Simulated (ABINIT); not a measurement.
Planning a run of ABINIT 10.8.3 on CaF2 (Fluorite). The input:

```
acell 3*1.0 Angstrom
rprim 
  0.000000000000 2.731000000000 2.731000000000
  2.731000000000 0.000000000000 2.731000000000
  2.731000000000 2.731000000000 -0.000000000000
ntypat 2
znucl 20 9
natom 3
typat 1 2 2
xred 
  0.000000000000 0.000000000000 0.000000000000
  0.250000000000 0.250000000000 0.250000000000
  0.750000000000 0.750000000000 0.750000000000
pp_dirpath "pseudos"
pseudos "Ca.upf, F.upf"
ecut 36
ngkpt 6 6 6
nshiftk 1
shiftk 0 0 0
kptopt 1
chksymbreak 0
istwfk *1
occopt 1
irdwfk 1
optdriver 4
nband 54
gwcalctyp 0
ecutsigx 36
symsigma 1
nkptgw 2
kptgw 
  0.5000000000 0.5000000000 0.0000000000
  0.0000000000 0.0000000000 0.0000000000
bdgw 
  10 14
  10 15
ecuteps 7
irdscr 1
ppmodel 1
gwcomp 1
gwencomp 2
indata_prefix "in"
outdata_prefix "out"
tmpdata_prefix "tmp"
```

```sh
OMP_NUM_THREADS=1 mpirun -n 4 abinit run.abi > log
```

Estimate wall time and host memory on 4 MPI ranks of Arm Neoverse V1, shared host.

It took 16 s; on shared hardware allow 8 s to 32 s. Peak host memory was 1.1 GiB.

[Paths, hosts, dates, memory and timing lines, banners, echoed tables and standing remarks are left out of the program output.]

[Logs are printed without paths, hosts, clocks, repeated set-up lines and the standing remarks that a program may print on its own settings, such as how far it seeks lower states.]

[Runs of the session that timed out or met a known fault of the program may be left out.]

[Hosts, paths, dates, database ids (printed as entryN), source tags and the programs' standing remarks are cut or masked in the printed files.]

[G0W0 gaps are taken among the corrected bands and points alone; a level outside them can change the order at an edge.]

[Where the unnamed code stands beside ABINIT at settings called matched, ABINIT's density can come from a denser mesh and the files from another edition; pairs whose starting gaps differed by over 0.03 eV were left out, so agreement reads better than it is.]
